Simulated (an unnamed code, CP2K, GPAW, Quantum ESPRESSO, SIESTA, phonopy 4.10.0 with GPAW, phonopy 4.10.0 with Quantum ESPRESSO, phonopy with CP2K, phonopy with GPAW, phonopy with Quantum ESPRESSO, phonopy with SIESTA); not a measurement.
## Zr (Zirconium): modes at Γ in several programs

Aim: the zone-centre modes of Zr (Zirconium) from the forces on displaced atoms, in more than one program.

Calculated with Quantum ESPRESSO 7.5; DFT PBE, plane waves, GBRV ultrasoft pseudopotentials (first level).

### Step 1. The structure

The structure is hexagonal, space group P6_3/mmc (No. 194). Conventional cell: a = 3.232 Å, b = 3.232 Å, c = 5.147 Å, α = 90.00°, β = 90.00°, γ = 120.00°. Zr has 12 Zr at 3.18 to 3.23 Å nearest.

### Step 2. A probe with smearing

A cheap run with smearing and empty bands tells whether the crystal has a gap, which sets the smearing width and the k meshes later on.

This step: DFT PBE, scalar-relativistic, plane waves, PAW; PAW set soft_1 (unnamed code).

The input, input.yaml:

```yaml
crystal:
  lattice:
    - [3.232, 0.0, 0.0]
    - [-1.616, 2.79899411, 0.0]
    - [0.0, 0.0, 5.147]
  atoms:
    - { symbol: Zr, position: [0.33333333, 0.66666667, 0.25] }
    - { symbol: Zr, position: [0.66666667, 0.33333333, 0.75] }
kpoints:
  mp_grid: { grid: [6, 6, 4] }
hamiltonian:
  xc: pbe
  pseudopotentials: { kind: paw, paw: { folder: soft_1 } }
scf:
  occupations: { method: gaussian, width: 0.1 }
output:
  forces: true
  stress: true
  eigenvalues: true
```

Run with:

```
$ dft run input.yaml --threads 4 --pin off --max-ram 9216MiB --backend cpu --events-out ev --progress --plain --runs-dir out
```

Numbers of over 12 decimals in the logs are rounded to 6 here.

The program printed:

```text
Engine: dft, x86_64-unknown-linux-gnu
Pseudopotentials: kind: paw
Pseudopotential: Zr, paw, valence charge 12, recommended cutoff 420 eV (normal), soft_1/Zr.paw
Functional definition: PBE
  parameter kappa = 0.804
  parameter beta = 0.066725
  exchange = pbe_x(kappa = kappa, mu = beta*pi^2/3)
  correlation = pbe_c(beta = beta)
Crystal: 2 atoms, lattice volume = 46.562 Å³
Basis set: ecut = 420 eV, 929 PW (Γ), exchange–correlation on 48×48×72 points (8 copies of the dense FFT grid, shifted against one another)
Bands: 16, of which v1, the nominal top of the filled ones, is band 12 counted from 1 (11 counted from 0)
Symmetry: 24 space group operations
Space group: P63/mmc (ITA 194), of the structure as read, at distance tolerance 3.6e-5 Å
k-points: 21 of 144
Non-local potential: Zr, projectors of the file, l = 0: 3, l = 1: 2, l = 2: 2, l = 3: 1
[...]
E_aug_tail   = -0.000050  (compensation charges beyond the density's cutoff)
  E_ewald      = -2097.145898
  E_smearing   = -0.012478  (= −TS)
  E_closure    = -0.000000  (closes the sum)
  Σ components = -8367.718070   (vs F -8367.718070, Δ=0.00e0)
--- Forces (eV/Å), atoms counted from 1 ---
  atom   1  Zr     0.00000000    -0.00000000    -0.00000000
  atom   2  Zr     0.00000000     0.00000000     0.00000000
  max |Σ_I F_I| component: 1.85e-17 eV/Å
--- Stress (GPa, compression-positive) ---
        0.004902       0.000000      -0.000000
        0.000000       0.004902      -0.000000
       -0.000000      -0.000000       0.815330
  P = ⅓ Tr σ = 0.2750 GPa (2.750 kbar)
--- Band table (eV; the first three rows and the last of 21) ---
  k-point 0: bands = [... 8 lower, 8.3283, 10.9485, 14.8431, 14.8431, 14.9885, 15.1489, 15.5369, 15.5369]
  k-point 1: bands = [... 8 lower, 8.8349, 10.8604, 14.3952, 14.6142, 14.6706, 14.6706, 15.2017, 15.2017]
  k-point 2: bands = [... 8 lower, 10.0371, 10.0371, 14.0183, 14.0183, 14.7466, 14.7466, 14.7466, 14.7466]
  k-point 20: bands = [... 8 lower, 12.5365, 12.5365, 12.7069, 12.7069, 13.9460, 13.9460, 16.0205, 16.0205]
[key lines of the parts left out:]
SCF converged after 6 iterations
Free energy (F): -8367.718070 eV
Fermi energy:    14.029992 eV
```

The job ended after 0.7 s (4 threads of Intel Xeon at 2.70GHz, shared host; peak memory 0.31 GiB; 1.5 s of CPU time).

Numbers from this step:

```
pressure          : 0.2750 GPa
volume per atom   : 23.28 Å³
gap on the k-mesh : 0 eV
```

No gap opens on this mesh, so smearing is kept; the start stands at 0.28 GPa.

### Step 3. Relaxing the cell, Quantum ESPRESSO PBE

A level has its own equilibrium cell, which is sought here; levels that aren't relaxed below take the first one's cell. Plane waves with GBRV ultrasoft potentials: the basis doesn't move with the atoms and converges with the cutoff.

This step: DFT PBE, plane waves, GBRV ultrasoft pseudopotentials (Quantum ESPRESSO 7.5).

The input, relax.py:

```python
import os
import numpy as np
from ase.io import read, write
from ase.calculators.espresso import Espresso, EspressoProfile
from ase.constraints import FixSymmetry
from ase.optimize import BFGS
from ase.filters import FrechetCellFilter

def calculator(label):
    return Espresso(profile=EspressoProfile(command='mpirun -n 4 pw.x -nk 4', pseudo_dir=os.path.abspath('pseudo')), directory=label,
                    pseudopotentials={'Zr': 'Zr.upf'}, kpts=(15, 15, 8),
                    input_data=dict(ecutwfc=54.0, ecutrho=324.0, occupations='smearing', smearing='fd', degauss=0.00735, conv_thr=1e-10,
                                    mixing_beta=0.7, electron_maxstep=200, tprnfor=True, tstress=True))

atoms = read('POSCAR')
atoms.set_constraint(FixSymmetry(atoms, symprec=1e-3))
atoms.calc = calculator('relax')
opt = BFGS(FrechetCellFilter(atoms), trajectory='relax.traj')
if not opt.run(fmax=0.002, steps=80):
    raise RuntimeError('relaxation not converged')
print('cell', atoms.cell.cellpar().round(4), 'volume per atom', round(atoms.get_volume() / len(atoms), 4))
```

The input, POSCAR:

```
Zr
 1.0000000000000000
     3.2320000000000002    0.0000000000000000    0.0000000000000000
    -1.6160000000000001    2.7989941100000002    0.0000000000000000
     0.0000000000000000    0.0000000000000000    5.1470000000000002
 Zr 
   2
Direct
  0.3333333300000000  0.6666666700000001  0.2500000000000000
  0.6666666700000001  0.3333333300000000  0.7500000000000000
```

Run with:

```
$ python relax.py
```

The program printed:

```text
[clock times left out]
Step          Energy          fmax
BFGS:    0    -2698.122832        0.131865
BFGS:    1    -2698.123095        0.103890
BFGS:    2    -2698.123476        0.028211
BFGS:    3    -2698.123501        0.026556
BFGS:    4    -2698.123588        0.003093
BFGS:    5    -2698.123588        0.000580
cell [  3.2301   3.2301   5.1778  90.      90.     120.    ] volume per atom 23.3925
```

Relaxation path:

```
step  energy less that of the first step (eV)  volume (Å³)
   1                                   0.0000        46.56
   2                                  -0.0003        46.63
   3                                  -0.0006        46.84
   4                                  -0.0007        46.84
   5                                  -0.0008        46.79
   6                                  -0.0008        46.79
```

```
conventional cell, symmetrised  before  after  change
                         a (Å)   3.232  3.230  -0.1 %
                         b (Å)   3.232  3.230  -0.1 %
                         c (Å)   5.147  5.178  +0.6 %
              volume (Å³/atom)   23.28  23.39  +0.5 %
```

The relaxed structure:

```
Zr
1.0
     3.23009    0.00000    0.00000
    -1.61504    2.79734    0.00000
     0.00000    0.00000    5.17782
Zr
2
Direct
  0.33333 0.66667 0.25000
  0.66667 0.33333 0.75000
```

Numbers from this step:

```yaml
volume_per_atom: 23.39 Å³
```

The cutoff is raised for this step, since the stress converges more slowly than the forces and a low one would shrink the cell.

### Step 4. Displaced cells, Quantum ESPRESSO PBE (own cell)

At the zone centre all cells move alike, so single atoms of the unit cell are moved, by 0.03 Å along the few directions that symmetry leaves unlike.

The input, forces.py:

```python
import os
import numpy as np
from ase.io import read, write
from ase.calculators.espresso import Espresso, EspressoProfile
from glob import glob

def calculator(label):
    return Espresso(profile=EspressoProfile(command='mpirun -n 4 pw.x -nk 4', pseudo_dir=os.path.abspath('pseudo')), directory=label,
                    pseudopotentials={'Zr': 'Zr.upf'}, kpts=(15, 15, 8),
                    input_data=dict(ecutwfc=40.0, ecutrho=240.0, occupations='smearing', smearing='fd', degauss=0.00735, conv_thr=1e-10,
                                    mixing_beta=0.7, electron_maxstep=200, tprnfor=True, tstress=False))

forces = []
for name in sorted(glob('POSCAR-*')):
    atoms = read(name, format='vasp')
    atoms.calc = calculator(name.replace('POSCAR', 'disp'))
    forces.append(atoms.get_forces())
    print(name, 'energy', round(atoms.get_potential_energy(), 6), 'eV  largest force', round(float(abs(forces[-1]).max()), 5), 'eV/A', flush=True)
np.save('forces.npy', np.array(forces))
```

The input, POSCAR:

```
Zr
 1.0000000000000000
     3.2300898942798812    0.0000000000000000    0.0000000000000000
    -1.6150449221399406    2.7973399193875257    0.0000000000000000
     0.0000000000000000    0.0000000000000000    5.1778239999999984
 Zr 
   2
Direct
  0.3333333333333334  0.6666666666666666  0.2500000000000000
  0.6666666666666667  0.3333333333333333  0.7500000000000001
```

The input, displace.py:

```python
import phonopy
from phonopy.interface.calculator import read_crystal_structure, write_supercells_with_displacements

cell, info = read_crystal_structure('POSCAR', interface_mode='vasp')
ph = phonopy.Phonopy(cell, supercell_matrix=[1, 1, 1], primitive_matrix='P')
ph.generate_displacements(distance=0.03)
write_supercells_with_displacements('vasp', ph.supercell, ph.supercells_with_displacements)
ph.save('phonopy_disp.yaml')
print(len(ph.supercells_with_displacements), 'displaced supercells of', len(ph.supercell), 'atoms')
```

Run with:

```
$ python displace.py
$ python forces.py
```

The program printed:

```text
POSCAR-001 energy -2698.121082 eV  largest force 0.10161 eV/A
```

Hardware: 4 MPI ranks.

The largest force component is 0.10 eV/Å. The forces are taken at 40 Ry, well under the cutoff of the relaxation, so they carry a larger basis error.

### Step 5. From forces to phonons, Quantum ESPRESSO PBE (own cell)

Forces over shifts give the constants, symmetry fills in the rest, and the drift of the forces is removed so that the acoustic modes vanish at Γ.

The input, phonons.py:

```python
import numpy as np
import phonopy

ph = phonopy.load('phonopy_disp.yaml', produce_fc=False, is_nac=False)
f = np.load('forces.npy')
ph.forces = f - f.mean(axis=1, keepdims=True)
ph.produce_force_constants()
ph.symmetrize_force_constants()
ph.run_qpoints([[0, 0, 0]])
print('THz', np.round(ph.qpoints.frequencies[0], 3))
ph.set_irreps([0, 0, 0], degeneracy_tolerance=0.05)
ph.show_irreps()
```

Run with:

```
$ python phonons.py
```

The program printed:

```text
THz [-0.     0.     0.     2.114  2.114  4.625]

-------------------------------
  Irreducible representations
-------------------------------
q-point: [0. 0. 0.]
Point group: 6/mmm
Point group at q-point: 6/mmm

Original rotation matrices:

     1         2         3         4         5         6
 --------  --------  --------  --------  --------  --------
  1  0  0  -1  0  0   1 -1  0  -1  1  0   0 -1  0   0  1  0
  0  1  0   0 -1  0   1  0  0  -1  0  0   1 -1  0  -1  1  0
  0  0  1   0  0 -1   0  0  1   0  0 -1   0  0  1   0  0 -1

     7         8         9        10        11        12
 --------  --------  --------  --------  --------  --------
 -1  0  0   1  0  0  -1  1  0   1 -1  0   0  1  0   0 -1  0
  0 -1  0   0  1  0  -1  0  0   1  0  0  -1  1  0   1 -1  0
  0  0  1   0  0 -1   0  0  1   0  0 -1   0  0  1   0  0 -1

    13        14        15        16        17        18
 --------  --------  --------  --------  --------  --------
  0 -1  0   0  1  0  -1  0  0   1  0  0  -1  1  0   1 -1  0
 -1  0  0   1  0  0  -1  1  0   1 -1  0   0  1  0   0 -1  0
  0  0 -1   0  0  1   0  0 -1   0  0  1   0  0 -1   0  0  1

    19        20        21        22        23        24
 --------  --------  --------  --------  --------  --------
  0  1  0   0 -1  0   1  0  0  -1  0  0   1 -1  0  -1  1  0
  1  0  0  -1  0  0   1 -1  0  -1  1  0   0 -1  0   0  1  0
  0  0 -1   0  0  1   0  0 -1   0  0  1   0  0 -1   0  0  1

Transformation matrix:

 1.000 -0.000  0.000
 0.000  1.000  0.000
 0.000  0.000  1.000

Rotation matrices after transformation matrix:

     E         i        C6        S3        C3        S6
 --------  --------  --------  --------  --------  --------
  1  0  0  -1  0  0   1 -1  0  -1  1  0   0 -1  0   0  1  0
  0  1  0   0 -1  0   1  0  0  -1  0  0   1 -1  0  -1  1  0
  0  0  1   0  0 -1   0  0  1   0  0 -1   0  0  1   0  0 -1

    C2        sgh       C3        S6        C6        S3
 --------  --------  --------  --------  --------  --------
 -1  0  0   1  0  0  -1  1  0   1 -1  0   0  1  0   0 -1  0
  0 -1  0   0  1  0  -1  0  0   1  0  0  -1  1  0   1 -1  0
  0  0  1   0  0 -1   0  0  1   0  0 -1   0  0  1   0  0 -1

   C2''       sgv       C2'       sgd      C2''       sgv
 --------  --------  --------  --------  --------  --------
  0 -1  0   0  1  0  -1  0  0   1  0  0  -1  1  0   1 -1  0
 -1  0  0   1  0  0  -1  1  0   1 -1  0   0  1  0   0 -1  0
  0  0 -1   0  0  1   0  0 -1   0  0  1   0  0 -1   0  0  1

    C2'       sgd      C2''       sgv       C2'       sgd
 --------  --------  --------  --------  --------  --------
  0  1  0   0 -1  0   1  0  0  -1  0  0   1 -1  0  -1  1  0
  1  0  0  -1  0  0   1 -1  0  -1  1  0   0 -1  0   0  1  0
  0  0 -1   0  0  1   0  0 -1   0  0  1   0  0 -1   0  0  1

Character table:

  1 (  -0.000): Not found. Try adjusting tolerance value in IRREPS.
    ( 3,   0.0) ( 3, 180.0) ( 2,   0.0) ( 2, 180.0) ( 0,   0.0) ( 0,   0.0)
    ( 1, 180.0) ( 1,   0.0) ( 0,   0.0) ( 0,   0.0) ( 2,   0.0) ( 2, 180.0)
    ( 1, 180.0) ( 1,   0.0) ( 1, 180.0) ( 1,   0.0) ( 1, 180.0) ( 1,   0.0)
    ( 1, 180.0) ( 1,   0.0) ( 1, 180.0) ( 1,   0.0) ( 1, 180.0) ( 1,   0.0)

  4 (   2.114): E2g
    ( 2,   0.0) ( 2,   0.0) ( 1, 180.0) ( 1, 180.0) ( 1, 180.0) ( 1, 180.0)
    ( 2,   0.0) ( 2,   0.0) ( 1, 180.0) ( 1, 180.0) ( 1, 180.0) ( 1, 180.0)
    ( 0,   0.0) ( 0,   0.0) ( 0,   0.0) ( 0,   0.0) ( 0,   0.0) ( 0,   0.0)
    ( 0,   0.0) ( 0,   0.0) ( 0,   0.0) ( 0,   0.0) ( 0,   0.0) ( 0,   0.0)

  6 (   4.625): B1g
    ( 1,   0.0) ( 1,   0.0) ( 1, 180.0) ( 1, 180.0) ( 1,   0.0) ( 1,   0.0)
    ( 1, 180.0) ( 1, 180.0) ( 1,   0.0) ( 1,   0.0) ( 1, 180.0) ( 1, 180.0)
    ( 1, 180.0) ( 1, 180.0) ( 1,   0.0) ( 1,   0.0) ( 1, 180.0) ( 1, 180.0)
    ( 1,   0.0) ( 1,   0.0) ( 1, 180.0) ( 1, 180.0) ( 1,   0.0) ( 1,   0.0)
```

Worked out from the results:

* highest optical zone-centre mode (no LO-TO term): 154.3 cm⁻¹
* lowest optical zone-centre mode: 70.51 cm⁻¹

No LO-TO term; unit eigenvectors of the mass-weighted matrix. Modes at Γ:

```
mode  frequency (cm⁻¹)
   1               0.0
   2               0.0
   3               0.0
   4              70.5
   5              70.5
   6             154.3
```

Displacements in mode 4 (70.5 cm⁻¹), the largest set to 1:
```
Zr1  1.00  0.00  0.00
Zr2 -1.00  0.00  0.00
```

Displacements in mode 6 (154.3 cm⁻¹), the largest set to 1:
```
Zr1  0.00  0.00  1.00
Zr2  0.00  0.00 -1.00
```

The lowest optical mode at Γ lies at 71 cm⁻¹.

### Step 6. Displaced cells, GPAW PBE

Plane waves don't move with the atoms and converge with the cutoff; the PAW setups add fixed atomic parts.

This step: DFT PBE, scalar-relativistic, plane waves, GPAW PAW setups (GPAW 26.7.0).

The input, forces.py:

```python
import os
import numpy as np
from ase.io import read, write
from gpaw import GPAW, PW, FermiDirac
from glob import glob
from ase.parallel import parprint, world

def calculator(label):
    return GPAW(mode=PW(500), xc='PBE', kpts={'size': (15, 15, 8), 'gamma': True}, occupations=FermiDirac(0.1),
                convergence={'forces': 1e-4, 'density': 1e-7}, maxiter=200, txt=label + '.txt')

forces = []
for name in sorted(glob('POSCAR-*')):
    atoms = read(name, format='vasp')
    atoms.calc = calculator(name.replace('POSCAR', 'disp'))
    forces.append(atoms.get_forces())
    parprint(name, 'energy', round(atoms.get_potential_energy(), 6), 'eV  largest force', round(float(abs(forces[-1]).max()), 5), 'eV/A', flush=True)
if world.rank == 0:
    np.save('forces.npy', np.array(forces))
```

POSCAR is that of step 4.

displace.py is that of step 4.

Run with:

```
$ python displace.py
$ mpirun -n 4 gpaw python forces.py
```

The program printed:

```text
POSCAR-001 energy -14.793214 eV  largest force 0.10001 eV/A
```

Numbers from this step:

- net force left over, by displaced cell: 0 eV/Å

The largest force component is 0.10 eV/Å.

### Step 7. From forces to phonons, GPAW PBE

phonons.py is that of step 5.

Run with:

```
$ python phonons.py
```

The program printed:

```text
THz [-0.     0.     0.     2.126  2.126  4.588]

-------------------------------
  Irreducible representations
-------------------------------
q-point: [0. 0. 0.]
Point group: 6/mmm
Point group at q-point: 6/mmm

Original rotation matrices:

     1         2         3         4         5         6
 --------  --------  --------  --------  --------  --------
  1  0  0  -1  0  0   1 -1  0  -1  1  0   0 -1  0   0  1  0
  0  1  0   0 -1  0   1  0  0  -1  0  0   1 -1  0  -1  1  0
  0  0  1   0  0 -1   0  0  1   0  0 -1   0  0  1   0  0 -1

     7         8         9        10        11        12
 --------  --------  --------  --------  --------  --------
 -1  0  0   1  0  0  -1  1  0   1 -1  0   0  1  0   0 -1  0
  0 -1  0   0  1  0  -1  0  0   1  0  0  -1  1  0   1 -1  0
  0  0  1   0  0 -1   0  0  1   0  0 -1   0  0  1   0  0 -1

    13        14        15        16        17        18
 --------  --------  --------  --------  --------  --------
  0 -1  0   0  1  0  -1  0  0   1  0  0  -1  1  0   1 -1  0
 -1  0  0   1  0  0  -1  1  0   1 -1  0   0  1  0   0 -1  0
  0  0 -1   0  0  1   0  0 -1   0  0  1   0  0 -1   0  0  1

    19        20        21        22        23        24
 --------  --------  --------  --------  --------  --------
  0  1  0   0 -1  0   1  0  0  -1  0  0   1 -1  0  -1  1  0
  1  0  0  -1  0  0   1 -1  0  -1  1  0   0 -1  0   0  1  0
  0  0 -1   0  0  1   0  0 -1   0  0  1   0  0 -1   0  0  1

Transformation matrix:

 1.000 -0.000  0.000
 0.000  1.000  0.000
 0.000  0.000  1.000

Rotation matrices after transformation matrix:

     E         i        C6        S3        C3        S6
 --------  --------  --------  --------  --------  --------
  1  0  0  -1  0  0   1 -1  0  -1  1  0   0 -1  0   0  1  0
  0  1  0   0 -1  0   1  0  0  -1  0  0   1 -1  0  -1  1  0
  0  0  1   0  0 -1   0  0  1   0  0 -1   0  0  1   0  0 -1

    C2        sgh       C3        S6        C6        S3
 --------  --------  --------  --------  --------  --------
 -1  0  0   1  0  0  -1  1  0   1 -1  0   0  1  0   0 -1  0
  0 -1  0   0  1  0  -1  0  0   1  0  0  -1  1  0   1 -1  0
  0  0  1   0  0 -1   0  0  1   0  0 -1   0  0  1   0  0 -1

   C2''       sgv       C2'       sgd      C2''       sgv
 --------  --------  --------  --------  --------  --------
  0 -1  0   0  1  0  -1  0  0   1  0  0  -1  1  0   1 -1  0
 -1  0  0   1  0  0  -1  1  0   1 -1  0   0  1  0   0 -1  0
  0  0 -1   0  0  1   0  0 -1   0  0  1   0  0 -1   0  0  1

    C2'       sgd      C2''       sgv       C2'       sgd
 --------  --------  --------  --------  --------  --------
  0  1  0   0 -1  0   1  0  0  -1  0  0   1 -1  0  -1  1  0
  1  0  0  -1  0  0   1 -1  0  -1  1  0   0 -1  0   0  1  0
  0  0 -1   0  0  1   0  0 -1   0  0  1   0  0 -1   0  0  1

Character table:

  1 (  -0.000): Not found. Try adjusting tolerance value in IRREPS.
    ( 3,   0.0) ( 3, 180.0) ( 2,   0.0) ( 2, 180.0) ( 0,   0.0) ( 0,   0.0)
    ( 1, 180.0) ( 1,   0.0) ( 0,   0.0) ( 0,   0.0) ( 2,   0.0) ( 2, 180.0)
    ( 1, 180.0) ( 1,   0.0) ( 1, 180.0) ( 1,   0.0) ( 1, 180.0) ( 1,   0.0)
    ( 1, 180.0) ( 1,   0.0) ( 1, 180.0) ( 1,   0.0) ( 1, 180.0) ( 1,   0.0)

  4 (   2.126): E2g
    ( 2,   0.0) ( 2,   0.0) ( 1, 180.0) ( 1, 180.0) ( 1, 180.0) ( 1, 180.0)
    ( 2,   0.0) ( 2,   0.0) ( 1, 180.0) ( 1, 180.0) ( 1, 180.0) ( 1, 180.0)
    ( 0,   0.0) ( 0,   0.0) ( 0,   0.0) ( 0,   0.0) ( 0,   0.0) ( 0,   0.0)
    ( 0,   0.0) ( 0,   0.0) ( 0,   0.0) ( 0,   0.0) ( 0,   0.0) ( 0,   0.0)

  6 (   4.588): B1g
    ( 1,   0.0) ( 1,   0.0) ( 1, 180.0) ( 1, 180.0) ( 1,   0.0) ( 1,   0.0)
    ( 1, 180.0) ( 1, 180.0) ( 1,   0.0) ( 1,   0.0) ( 1, 180.0) ( 1, 180.0)
    ( 1, 180.0) ( 1, 180.0) ( 1,   0.0) ( 1,   0.0) ( 1, 180.0) ( 1, 180.0)
    ( 1,   0.0) ( 1,   0.0) ( 1, 180.0) ( 1, 180.0) ( 1,   0.0) ( 1,   0.0)
```

Worked out from the results:

| Quantity | Value |
| --- | --- |
| highest optical zone-centre mode (no LO-TO term) | 153.1 cm⁻¹ |
| lowest optical zone-centre mode | 70.93 cm⁻¹ |

No LO-TO term; unit eigenvectors of the mass-weighted matrix. Modes at Γ:

```
mode  frequency (cm⁻¹)
   1               0.0
   2               0.0
   3               0.0
   4              70.9
   5              70.9
   6             153.1
```

The highest optical mode goes from 154.3 cm⁻¹ in the first level to 153.1 cm⁻¹ in the same cell.

### Step 8. The two compared: Quantum ESPRESSO PBE GBRV ultrasoft 40 (own cell) and GPAW PBE 500

Modes are matched by rank at each shared wavevector, so modes of unlike symmetry can be paired where their order differs.

Numbers from this step:

```
root-mean-square difference : 0.78 cm⁻¹
largest difference          : 1.22 cm⁻¹
```

Mode numbers are those of the first run; the acoustic modes at Γ are left out. Frequencies side by side, by row:

```
q (reciprocal lattice)  mode  Quantum ESPRESSO PBE GBRV ultrasoft 40 (own cell) (cm⁻¹)  GPAW PBE 500 (cm⁻¹)
                 0 0 0     4                                                     70.51                70.93
                 0 0 0     5                                                     70.51                70.93
                 0 0 0     6                                                     154.3                153.1
```

The largest difference on the solved modes is 1.22 cm⁻¹, 0.79 % of the first level's highest frequency.

(Part 1 of 2 ends here.)

[Host names and launcher messages were left out of these logs when they were recorded.]

[Logs are printed without paths, hosts, clocks, repeated set-up lines and the standing remarks that a program may print on its own settings, such as how far it seeks lower states.]

[Hosts, paths, dates, database ids (printed as entryN), source tags and the programs' standing remarks are cut or masked in the printed files.]
